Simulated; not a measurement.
# N_F in Rb2LiAlF6 (Fm-3m), charge −1

Aim: the structure, spin and electronic states of N_F in Rb2LiAlF6 (Fm-3m) with charge −1. The model is a cell of 40 host atoms with 1 F taken out and 1 N put in.

Program: an electronic-structure code. Level of theory: plane-wave PAW DFT, PBEsol; relaxation and single points of a defect supercell at fixed charge in a uniform background. Results are calculated unless marked as measured.

### Step 1. The starting structure

The cell holds 40 atoms: 8 Rb, 4 Li, 4 Al, 23 F and 1 N. Cell: a = 8.068 Å, b = 8.068 Å, c = 8.068 Å, α = 90.0°, β = 90.0°, γ = 90.0°. It derives from Rb2LiAlF6 (space group Fm-3m). Nearest the centre at fractional (0.772, 0.500, 0.500): N28 at 0.00 Å, Al14 at 1.84 Å, Li12 at 2.20 Å, F33 at 2.60 Å, F38 at 2.60 Å, F22 at 2.60 Å, F30 at 2.60 Å, Rb7 at 2.86 Å. The cell carries charge −1.

Known beforehand: the electronic dielectric constant, 2.22, and the static one, 10.83, computed on the host (DFPT, PBEsol).

The cell's shortest repeat is 8.1 Å.

The run is spin-polarised, with the moment locked to 1 μB.

### Step 2. Relaxing the atoms, PBEsol

Each atom starts 0.05 Å or so off its site in a random direction: a symmetric start keeps its symmetry, and would miss off-centre moves and Jahn–Teller distortions. Forces are taken at one point at (¼, ¼, ¼). The cell holds 1 electron more than the neutral one, with a uniform background that keeps it neutral on the whole. The electron count is odd, so at least one spin is unpaired; this run locks the moment at 1 μB.

File qm1_M1.relax/input.yaml:

```yaml
crystal:
  lattice:
    - [8.06774247, 0.0, 0.0]
    - [0.0, 8.06774247, 0.0]
    - [0.0, 0.0, 8.06774247]
  atoms:
    - { symbol: Rb, position: [0.25, 0.25, 0.75] }
    - { symbol: Rb, position: [0.25, 0.75, 0.25] }
    - { symbol: Rb, position: [0.75, 0.25, 0.25] }
    - { symbol: Rb, position: [0.75, 0.75, 0.75] }
    - { symbol: Rb, position: [0.25, 0.25, 0.25] }
    - { symbol: Rb, position: [0.25, 0.75, 0.75] }
    - { symbol: Rb, position: [0.75, 0.25, 0.75] }
    - { symbol: Rb, position: [0.75, 0.75, 0.25] }
    - { symbol: Li, position: [0.0, 0.0, 0.5] }
    - { symbol: Li, position: [0.0, 0.5, 0.0] }
    - { symbol: Li, position: [0.5, 0.0, 0.0] }
    - { symbol: Li, position: [0.5, 0.5, 0.5] }
    - { symbol: Al, position: [0.0, 0.0, 0.0] }
    - { symbol: Al, position: [0.0, 0.5, 0.5] }
    - { symbol: Al, position: [0.5, 0.0, 0.5] }
    - { symbol: Al, position: [0.5, 0.5, 0.0] }
    - { symbol: F, position: [0.22791825, 0.0, 0.0] }
    - { symbol: F, position: [0.22791825, 0.5, 0.5] }
    - { symbol: F, position: [0.72791825, 0.0, 0.5] }
    - { symbol: F, position: [0.72791825, 0.5, 0.0] }
    - { symbol: F, position: [0.0, 0.0, 0.22791825] }
    - { symbol: F, position: [0.0, 0.5, 0.72791825] }
    - { symbol: F, position: [0.5, 0.0, 0.72791825] }
    - { symbol: F, position: [0.5, 0.5, 0.22791825] }
    - { symbol: F, position: [0.27208175, 0.0, 0.5] }
    - { symbol: F, position: [0.27208175, 0.5, 0.0] }
    - { symbol: F, position: [0.77208175, 0.0, 0.0] }
    - { symbol: "N", position: [0.77208175, 0.5, 0.5] }
    - { symbol: F, position: [0.0, 0.22791825, 0.0] }
    - { symbol: F, position: [0.0, 0.72791825, 0.5] }
    - { symbol: F, position: [0.5, 0.22791825, 0.5] }
    - { symbol: F, position: [0.5, 0.72791825, 0.0] }
    - { symbol: F, position: [0.0, 0.27208175, 0.5] }
    - { symbol: F, position: [0.0, 0.77208175, 0.0] }
    - { symbol: F, position: [0.5, 0.27208175, 0.0] }
    - { symbol: F, position: [0.5, 0.77208175, 0.5] }
    - { symbol: F, position: [0.0, 0.0, 0.77208175] }
    - { symbol: F, position: [0.0, 0.5, 0.27208175] }
    - { symbol: F, position: [0.5, 0.0, 0.27208175] }
    - { symbol: F, position: [0.5, 0.5, 0.77208175] }
  host:
    repeats: [1, 1, 1]
    atoms:
      - { symbol: Rb, position: [0.25, 0.25, 0.75] }
      - { symbol: Rb, position: [0.25, 0.75, 0.25] }
      # ... 38 more atoms of the perfect host
total_charge: -1
basis:
  ecutwfc: 420
  xc_grid: 2
hamiltonian:
  xc: pbesol
  pseudopotentials: { kind: paw, paw: { folder: soft_1 }, xc_functional: pbe }
kpoints:
  mp_grid: { grid: [1, 1, 1], shift: [0.25, 0.25, 0.25] }
magnetization:
  spin_polarized: true
  initial_magnetization: 1
  spin_locking: { lock_magnetization: hard }
scf:
  occupations: { method: fixed }
  max_iter: 80
output:
  forces: true
  charged_corrections:
    epsilon: 2.22
    static_epsilon: 10.83
    defect_position: [0.772082, 0.5, 0.5]
relax:
  f_tol: 0.01
  max_steps: 80
  random_displacement: { amplitude: 0.05, seed: 7216 }
checkpoint:
  write: "../qm1_M1.relax.run"
  compress: false
  write_wavefunctions: true
  write_every: 100000
```

Run with:

```sh
$ dft run input.yaml --threads 4 --pin off --max-ram 15073MiB --backend cpu --events-out ev --progress --plain --runs-dir out
```

Numbers of over 12 decimals in the logs are rounded to 6 here.

What it wrote:

```text
[... repeated set-up lines and file paths are left out, and long positions are rounded to six places ...]
Engine: dft, aarch64-unknown-linux-gnu
Pseudopotentials: kind: paw
Pseudopotential: Rb, paw, valence charge 9, recommended cutoff 420 eV (normal), soft_1/Rb.paw
Pseudopotential: Li, paw, valence charge 3, recommended cutoff 420 eV (normal), soft_1/Li.paw
Pseudopotential: Al, paw, valence charge 3, recommended cutoff 420 eV (normal), soft_1/Al.paw
Pseudopotential: F, paw, valence charge 7, recommended cutoff 420 eV (normal), soft_1/F.paw
Pseudopotential: N, paw, valence charge 5, recommended cutoff 420 eV (normal), soft_1/N.paw
Functional definition: PBEsol
  exchange = pbesol_x
  correlation = pbesol_c
Crystal: 40 atoms, lattice volume = 525.117 Å³
Basis set: ecut = 420 eV, 10251 PW (Γ), exchange–correlation on 108×108×108 points (8 copies of the dense FFT grid, shifted against one another)
Bands: 172, of which v1, the nominal top of the filled ones, is band 132 counted from 1 (131 counted from 0)
Symmetry: 1 space group operations
k-points: 1
Non-local potential: Rb, projectors of the file, l = 0: 3, l = 1: 2, l = 2: 2
Non-local potential: Li, projectors of the file, l = 0: 3, l = 1: 2, l = 2: 1
Non-local potential: Al, projectors of the file, l = 0: 2, l = 1: 2, l = 2: 1
Non-local potential: F, projectors of the file, l = 0: 2, l = 1: 2, l = 2: 1
Non-local potential: N, projectors of the file, l = 0: 2, l = 1: 2, l = 2: 1
PAW form: soft (Blöchl's): semilocal exchange-correlation on the pseudo side does not see the compensation charge
PAW frozen core: Rb, regenerated for the run's functional, and the local potential with it (the file was generated under x = pbe(κ = 0.804, μ = 0.219515), c = pbe(β = 0.066725))
PAW frozen core: Al, regenerated for the run's functional, and the local potential with it (the file was generated under x = pbe(κ = 0.804, μ = 0.219515), c = pbe(β = 0.066725))
PAW frozen core: F, regenerated for the run's functional, and the local potential with it (the file was generated under x = pbe(κ = 0.804, μ = 0.219515), c = pbe(β = 0.066725))
PAW frozen core: N, regenerated for the run's functional, and the local potential with it (the file was generated under x = pbe(κ = 0.804, μ = 0.219515), c = pbe(β = 0.066725))
PAW one-centre angular grid: Rb, 110 points (default); XC on 64 Gauss nodes
PAW one-centre angular grid: Li, 110 points (default); XC on 64 Gauss nodes
PAW one-centre angular grid: Al, 110 points (default); XC on 64 Gauss nodes
PAW one-centre angular grid: F, 110 points (default); XC on 64 Gauss nodes
PAW one-centre angular grid: N, 110 points (default); XC on 64 Gauss nodes
Initial density: superposition of atomic densities (chi_scale 0.1, normalization cell, long waves kept (reshape's long-wave potential 0.23 eV rms))
Starting moments: Σ|m| = 1 μB on 40 of 40 sites
Initial wavefunctions: pseudopotential atomic-orbital guess
Functional: x = pbesol(κ = 0.804, μ = 0.123457), c = pbesol(β = 0.046)
SCF iter   1: F=—  HF=-47520.238612 eV  |F-HF|=—  |Δ(HF+E_count)|=         —  Δρ=7.22e-2 (↑6.79e-2 ↓7.22e-2)  dr2=1.36e2  dr2_m=2.17e-1  M=1.000 μB ∫|m|=1.050 μB  β_m=0.30  ethr=3.10e-3  ⟨swp⟩=6.0  Hψ=1130  notcnv=0  defer=74
preconditioner: auto → Resta (q_TF=auto, 2.431 Å⁻¹)  ε∞=3.6  [insulator: Δε(μ)=0.084 eV  Ē_g=15.666 eV  n_scr=122 (ndim 8)  ℏωp=25.1 eV  f_vac=0.000  ε∞_Penn≈3.6]
spin=Collinear: Resta preconditioning applied to the charge; magnetization (m = ρ↑ − ρ↓) channel mixes plain (no charge-response kernel on spin).
SCF iter   2: F=—  HF=-47491.504657 eV  |F-HF|=—  |Δ(HF+E_count)|=    2.87e1  Δρ=2.72e-2 (↑2.54e-2 ↓2.72e-2)  dr2=2.41e1  dr2_m=5.62e-1  M=1.000 μB ∫|m|=1.085 μB  β_m=0.37  ethr=3.10e-3  ⟨swp⟩=3.5  Hψ=629  notcnv=0  defer=76
SCF iter   3: F=—  HF=-47485.413939 eV  |F-HF|=—  |Δ(HF+E_count)|=    6.09e0  Δρ=1.53e-2 (↑1.31e-2 ↓1.53e-2)  dr2=7.42e0  dr2_m=1.95e-1  M=1.000 μB ∫|m|=1.072 μB  β_m=0.55  ethr=3.10e-3  ⟨swp⟩=3.0  Hψ=575  notcnv=0  defer=72
SCF iter   4: F=—  HF=-47482.749078 eV  |F-HF|=—  |Δ(HF+E_count)|=    2.66e0  Δρ=6.63e-3 (↑6.22e-3 ↓6.63e-3)  dr2=7.74e-1  dr2_m=4.89e-3  M=1.000 μB ∫|m|=1.079 μB  β_m=0.55  ethr=2.82e-3  ⟨swp⟩=3.5  Hψ=568  notcnv=0  defer=76
SCF iter   5: F=—  HF=-47482.556303 eV  |F-HF|=—  |Δ(HF+E_count)|=   1.93e-1  Δρ=2.68e-3 (↑2.53e-3 ↓2.68e-3)  dr2=1.23e-1  dr2_m=6.22e-4  M=1.000 μB ∫|m|=1.076 μB  β_m=0.72  ethr=2.94e-4  ⟨swp⟩=3.5  Hψ=566  notcnv=0  defer=77
SCF iter   6: F=—  HF=-47482.551027 eV  |F-HF|=—  |Δ(HF+E_count)|=   5.28e-3  Δρ=9.30e-4 (↑9.18e-4 ↓9.30e-4)  dr2=1.45e-2  dr2_m=2.79e-4  M=1.000 μB ∫|m|=1.077 μB  β_m=0.69  ethr=4.68e-5  ⟨swp⟩=2.5  Hψ=610  notcnv=0  defer=77
SCF iter   7: F=—  HF=-47482.549572 eV  |F-HF|=—  |Δ(HF+E_count)|=   1.46e-3  Δρ=5.69e-4 (↑2.88e-4 ↓5.69e-4)  dr2=2.58e-3  dr2_m=2.82e-4  M=1.000 μB ∫|m|=1.078 μB  β_m=0.74  ethr=5.52e-6  ⟨swp⟩=3.0  Hψ=509  notcnv=0  defer=77
SCF iter   8: F=—  HF=-47482.549784 eV  |F-HF|=—  |Δ(HF+E_count)|=   2.12e-4  Δρ=3.40e-4 (↑1.13e-4 ↓3.40e-4)  dr2=5.30e-4  dr2_m=1.52e-4  M=1.000 μB ∫|m|=1.077 μB  β_m=0.87  ethr=9.81e-7  ⟨swp⟩=2.0  Hψ=473  notcnv=0  defer=77
SCF iter   9: F=—  HF=-47482.550888 eV  |F-HF|=—  |Δ(HF+E_count)|=   1.10e-3  Δρ=2.87e-4 (↑5.99e-5 ↓2.87e-4)  dr2=2.36e-4  dr2_m=1.13e-4  M=1.000 μB ∫|m|=1.077 μB  β_m=0.94  ethr=2.02e-7  ⟨swp⟩=2.5  Hψ=610  notcnv=0  defer=77
SCF iter  10: F=—  HF=-47482.551044 eV  |F-HF|=—  |Δ(HF+E_count)|=   1.56e-4  Δρ=2.49e-4 (↑7.39e-5 ↓2.49e-4)  dr2=2.03e-4  dr2_m=8.37e-5  M=1.000 μB ∫|m|=1.077 μB  β_m=0.97  ethr=8.97e-8  ⟨swp⟩=3.0  Hψ=489  notcnv=0  defer=77
SCF iter  11: F=—  HF=-47482.551225 eV  |F-HF|=—  |Δ(HF+E_count)|=   1.81e-4  Δρ=2.07e-4 (↑7.94e-5 ↓2.07e-4)  dr2=1.80e-4  dr2_m=5.46e-5  M=1.000 μB ∫|m|=1.077 μB  β_m=0.68  ethr=7.72e-8  ⟨swp⟩=3.0  Hψ=509  notcnv=0  defer=77
SCF iter  12: F=—  HF=-47482.551421 eV  |F-HF|=—  |Δ(HF+E_count)|=   1.96e-4  Δρ=1.29e-4 (↑4.86e-5 ↓1.29e-4)  dr2=7.35e-5  dr2_m=1.86e-5  M=1.000 μB ∫|m|=1.077 μB  β_m=0.88  ethr=6.84e-8  ⟨swp⟩=3.0  Hψ=618  notcnv=0  defer=77
SCF iter  13: F=—  HF=-47482.551491 eV  |F-HF|=—  |Δ(HF+E_count)|=   7.04e-5  Δρ=8.61e-5 (↑3.71e-5 ↓8.61e-5)  dr2=3.00e-5  dr2_m=9.11e-6  M=1.000 μB ∫|m|=1.077 μB  β_m=0.94  ethr=2.80e-8  ⟨swp⟩=3.5  Hψ=620  notcnv=0  defer=77
SCF iter  14: F=—  HF=-47482.551502 eV  |F-HF|=—  |Δ(HF+E_count)|=   1.04e-5  Δρ=3.15e-5 (↑2.92e-5 ↓3.15e-5)  dr2=1.02e-5  dr2_m=3.76e-7  M=1.000 μB ∫|m|=1.077 μB  β_m=0.87  ethr=1.14e-8  ⟨swp⟩=2.5  Hψ=512  notcnv=0  defer=77
[...]
SCF 12 converged in 4 iterations: F = -47483.616904 eV  dr2 = 3.93e-9
relax step  12: F+E_penalty+E_count = -47483.61690409 eV  Δ(F+E_penalty+E_count) = -4.315e-8 eV  max|allowed force component| = 8.094e-3 eV/Å  Δτ_max = 0.0000 Å  (4 SCF iters, accepted)
NSCF: frozen V_eff on 1 k-points
the band table was solved once a step of the walk had ended and its energy, with any forces and stress, was formed, with the checks that follow a solve (1707 applications of the Hamiltonian). They found nothing against the state; [...]
SCF converged after 4 iterations
Magnetization: 1.0000 μB (132.0000 up, 131.0000 down)
Absolute magnetization: 1.0732 μB (∫|ρ↑−ρ↓|, with the PAW one-centre terms)
Spin contamination: 0.0032 ħ² per cell (⟨S²⟩ above its minimum at these occupations)
Per-site moments (μB) at R_I (Å): [(2.883394969148684e-5, 1.138600), (4.9347558931441766e-5, 1.138120), (0.0050864, 1.157772), [... 37 left out ...]
Free energy (F): -47483.616904 eV
Harris-Foulkes:  -47483.616904 eV  (|F-HF|=2.18e-10)
Internal energy: -47483.616904 eV  (E = F + TS)
E sigma→0 (E₀):  -47483.616904 eV
Fermi energy:    7.062684 (↑ 6.607272, ↓ 7.062684) eV
--- Per-component energies (eV) ---
  E_band       = -1439.289701
  E_kinetic    = 6331.207917
  E_local      = -17642.261539  (includes V_loc(G=0)·N_el)
  E_nonlocal   = 3523.393508
  E_hartree    = 6007.038177
  E_xc         = -3002.909259
  E_vxc        = -3561.289861  (∫ρ·V_xc dr)
  E_paw        = -27187.241163  (= ΣΔE_a)
  E_vpaw       = -2104.433667  (= ΣTr[D̂ρ^β])
  E_aug_tail   = 0.017799  (compensation charges beyond the density's cutoff)
  E_ewald      = -15514.932550
  E_core_change = 2.070206  (= ΣΔE_core)
  E_smearing   = -0.000000  (= −TS)
  E_closure    = -0.000000  (closes the sum)
  E_deformation_potential = -14.657555  (in the stress; not in F)
  Σ components = -47483.616904   (vs F -47483.616904, Δ=0.00e0)
--- Forces (eV/Å), atoms counted from 1 ---
  atom   1  Rb    -0.00182340     0.00353740     0.00027314
  atom   2  Rb    -0.00086199    -0.00227319    -0.00025904
  atom   3  Rb     0.00075781    -0.00063068     0.00203175
  atom   4  Rb     0.00227467     0.00157072    -0.00184802
  atom   5  Rb    -0.00111020     0.00233680    -0.00048956
  atom   6  Rb    -0.00228910    -0.00307574     0.00071259
  atom   7  Rb     0.00192146    -0.00131170    -0.00177703
  atom   8  Rb     0.00062970     0.00143412     0.00160993
  atom   9  Li    -0.00410323    -0.00015154    -0.00049245
  atom  10  Li    -0.00104673     0.00140691    -0.00062506
  atom  11  Li     0.00485741     0.00092001    -0.00067143
  atom  12  Li    -0.00276760    -0.00124012     0.00164855
  atom  13  Al    -0.00606256     0.00161192    -0.00212749
  atom  14  Al     0.00809353    -0.00043040     0.00052615
  atom  15  Al    -0.00287056    -0.00068565    -0.00151965
  atom  16  Al    -0.00569675     0.00512970     0.00263653
  atom  17  F     -0.00191839    -0.00028291     0.00068327
  atom  18  F      0.00059649     0.00031805    -0.00048465
  atom  19  F      0.00102951     0.00043838    -0.00008224
  atom  20  F      0.00214928    -0.00062529    -0.00030049
  atom  21  F      0.00152060     0.00008297    -0.00081760
  atom  22  F      0.00043059     0.00093599    -0.00243227
  atom  23  F      0.00009049     0.00048144     0.00283714
  atom  24  F      0.00064069    -0.00173113    -0.00211056
  atom  25  F      0.00059501     0.00048637    -0.00019921
  atom  26  F      0.00020778    -0.00118826    -0.00030339
  atom  27  F     -0.00076057    -0.00025365     0.00064054
  atom  28  N     -0.00383056     0.00050661    -0.00114159
  atom  29  F      0.00206135    -0.00280929     0.00052353
  atom  30  F     -0.00054685    -0.00156181     0.00119757
  atom  31  F      0.00130347    -0.00040404    -0.00003796
  atom  32  F      0.00036018     0.00048664    -0.00089039
  atom  33  F      0.00000264     0.00091602    -0.00154492
  atom  34  F      0.00233925    -0.00047167     0.00042599
  atom  35  F      0.00059581    -0.00266562    -0.00038798
  atom  36  F      0.00165383     0.00078815     0.00084323
  atom  37  F      0.00183617    -0.00010692     0.00207738
  atom  38  F      0.00032262    -0.00135004     0.00245689
  atom  39  F     -0.00052874     0.00036967    -0.00155714
  atom  40  F     -0.00005689    -0.00047320     0.00101337
  max |Σ_I F_I| component: 3.74e-5 eV/Å
--- Charged-cell corrections in eV (Makov–Payne, q = -1.000 e, ε = 10.830) ---
  F (periodic)     = -47483.616904  (uncorrected; the corrections below are reported, never added to it)
  E_corr1          = +0.233801  (monopole, q²α_M/2εL)
  F Makov-Payne    = -47483.383103  (F + E_corr1; no measured alignment; for a localised charge, not one spread in a band: unchecked)
  no potential alignment in this run, which stands beside a crystal: run the host's input off dft write-host-input, and read the two finished runs by dft place-levels (neither reads a slab, a wire or a sheet, whose cell leaves a vacuum)
--- Band table (eV) ---
  k-point 0 ↑: bands = ["-39.2109", "-39.0365", "-38.8315", "-37.8486", [... 164 left out ...] "15.6798", "15.6935", "15.7345", "15.8127"]
  k-point 0 ↓: bands = ["-39.2109", "-39.0363", "-38.8317", "-37.8526", [... 164 left out ...] "15.6874", "15.7081", "15.7474", "15.8376"]
--- Relaxed structure (12 steps of the walk, 12 accepted, 0 SCFs on fresh bases) ---
  F+E_penalty+E_count = -47483.61690409 eV   max|allowed force component| = 8.094e-3 eV/Å
  atoms:
    - { symbol: Rb, position: [0.248186, 0.249125, 0.746202] }
    - { symbol: Rb, position: [0.248028, 0.750104, 0.252665] }
    - { symbol: Rb, position: [0.749818, 0.257325, 0.250528] }
    - { symbol: Rb, position: [0.749865, 0.742309, 0.749183] }
    - { symbol: Rb, position: [0.247943, 0.249305, 0.253084] }
    - { symbol: Rb, position: [0.247669, 0.749919, 0.746189] }
    - { symbol: Rb, position: [0.749233, 0.258723, 0.746626] }
    - { symbol: Rb, position: [0.749358, 0.740180, 0.251868] }
    - { symbol: Li, position: [-0.008952, -0.000692, 0.499283] }
    - { symbol: Li, position: [0.017623, 0.498531, -0.000515] }
    - { symbol: Li, position: [0.507658, -0.000257, -1.553354124922994e-5] }
    - { symbol: Li, position: [0.522755, 0.500979, 0.500117] }
    - { symbol: Al, position: [-0.003534, -0.000139, -0.000372] }
    - { symbol: Al, position: [-0.008883, 0.499754, 0.499561] }
    - { symbol: Al, position: [0.499964, -0.000600, 0.499492] }
    - { symbol: Al, position: [0.492448, 0.499519, -0.000543] }
    - { symbol: F, position: [0.224297, -0.000109, -0.000399] }
    - { symbol: F, position: [0.219777, 0.499736, 0.499592] }
    - { symbol: F, position: [0.727682, -0.000719, 0.499449] }
    - { symbol: F, position: [0.718061, 0.499465, -0.000606] }
    - { symbol: F, position: [-0.003564, -0.000258, 0.227078] }
    - { symbol: F, position: [0.014779, 0.499212, 0.740507] }
    - { symbol: F, position: [0.500414, -0.000507, 0.728250] }
    - { symbol: F, position: [0.487306, 0.499727, 0.223149] }
    - { symbol: F, position: [0.271798, -0.000618, 0.499445] }
    - { symbol: F, position: [0.264624, 0.499496, -0.000570] }
    - { symbol: F, position: [0.768317, -4.9092742534288996e-5, -0.000363] }
    - { symbol: N, position: [0.761968, 0.499858, 0.499648] }
    - { symbol: F, position: [-0.001880, 0.226565, -0.000592] }
    - { symbol: F, position: [0.003850, 0.736430, 0.498867] }
    - { symbol: F, position: [0.496528, 0.223714, 0.499539] }
    - { symbol: F, position: [0.493662, 0.729237, -0.000409] }
    - { symbol: F, position: [0.003718, 0.263123, 0.500215] }
    - { symbol: F, position: [-0.001930, 0.773349, -0.000194] }
    - { symbol: F, position: [0.493667, 0.269877, -0.000624] }
    - { symbol: F, position: [0.496442, 0.774902, 0.499410] }
    - { symbol: F, position: [-0.003588, -3.811814532139652e-5, 0.772176] }
    - { symbol: F, position: [0.014793, 0.500062, 0.258710] }
    - { symbol: F, position: [0.500470, -0.000735, 0.270623] }
    - { symbol: F, position: [0.487258, 0.499566, 0.775733] }
```

Run time: 2.1 min. Hardware: 4 threads of Arm Neoverse V1, shared host; peak memory 1.2 GiB.

Step by step:

```tsv
step	energy less that of the first step (eV)	largest force component (eV/Å)
1	0.0000	2.9953
2	-0.7533	1.3091
3	-0.9681	0.4731
4	-1.0442	0.1573
5	-1.0581	0.0649
6	-1.0627	0.0579
7	-1.0641	0.0312
8	-1.0647	0.0290
9	-1.0651	0.0275
10	-1.0653	0.0251
11	-1.0654	0.0081
12	-1.0654	0.0081
```

The atoms that moved most (Å, from the sites as typed, ahead of the random displacement, the mean shift of all atoms taken out):

```tsv
atom	dx	dy	dz	length
Li12	0.194	0.011	0.005	0.195
F22	0.130	-0.003	0.105	0.167
F38	0.130	0.003	-0.104	0.167
Li10	0.153	-0.009	-0.001	0.153
F24	-0.092	0.001	-0.035	0.098
F40	-0.092	-0.001	0.033	0.098
F30	0.042	0.072	-0.006	0.083
F33	0.041	-0.069	0.005	0.081
```

The relaxed structure:

```xyz
40
Lattice="8.0677 0.0000 0.0000 0.0000 8.0677 0.0000 0.0000 0.0000 8.0677" Properties=species:S:1:pos:R:3 pbc="T T T"
Rb    2.0023    2.0099    6.0202
Rb    2.0010    6.0516    2.0384
Rb    6.0493    2.0760    2.0212
Rb    6.0497    5.9888    6.0442
Rb    2.0003    2.0113    2.0418
Rb    1.9981    6.0502    6.0201
Rb    6.0446    2.0873    6.0236
Rb    6.0456    5.9716    2.0320
Li   -0.0722   -0.0056    4.0281
Li    0.1422    4.0220   -0.0042
Li    4.0957   -0.0021   -0.0001
Li    4.2175    4.0418    4.0348
Al   -0.0285   -0.0011   -0.0030
Al   -0.0717    4.0319    4.0303
Al    4.0336   -0.0048    4.0298
Al    3.9729    4.0300   -0.0044
F     1.8096   -0.0009   -0.0032
F     1.7731    4.0317    4.0306
F     5.8708   -0.0058    4.0294
F     5.7931    4.0296   -0.0049
F    -0.0288   -0.0021    1.8320
F     0.1192    4.0275    5.9742
F     4.0372   -0.0041    5.8753
F     3.9315    4.0317    1.8003
F     2.1928   -0.0050    4.0294
F     2.1349    4.0298   -0.0046
F     6.1986   -0.0004   -0.0029
N     6.1474    4.0327    4.0310
F    -0.0152    1.8279   -0.0048
F     0.0311    5.9413    4.0247
F     4.0059    1.8049    4.0302
F     3.9827    5.8833   -0.0033
F     0.0300    2.1228    4.0356
F    -0.0156    6.2392   -0.0016
F     3.9828    2.1773   -0.0050
F     4.0052    6.2517    4.0291
F    -0.0289   -0.0003    6.2297
F     0.1193    4.0344    2.0872
F     4.0377   -0.0059    2.1833
F     3.9311    4.0304    6.2584
```

The largest force component ends at 0.0081 eV/Å, within the tolerance of 0.01 eV/Å. The energy fell by 1.07 eV, counted from the randomly displaced start.

Neighbours of N28 at the end:

```tsv
atom	distance (Å)
Al14	1.849
Li12	1.930
F30	2.730
F33	2.730
Rb7	2.787
Rb8	2.787
Rb3	2.807
Rb4	2.809
F22	2.817
F38	2.818
```

(Part 1 of 2 ends here.)

[Logs are printed without paths, hosts, clocks, repeated set-up lines and the standing remarks that a program may print on its own settings, such as how far it seeks lower states.]

[Hosts, paths, dates, database ids (printed as entryN), source tags and the programs' standing remarks are cut or masked in the printed files.]

[A defect's name tells the site on which it was built; relaxed atoms can leave that site.]

[For some hosts the program warned that the k-mesh of the response run may be too coarse for force constants and the static dielectric constant; such warnings are not shown here.]
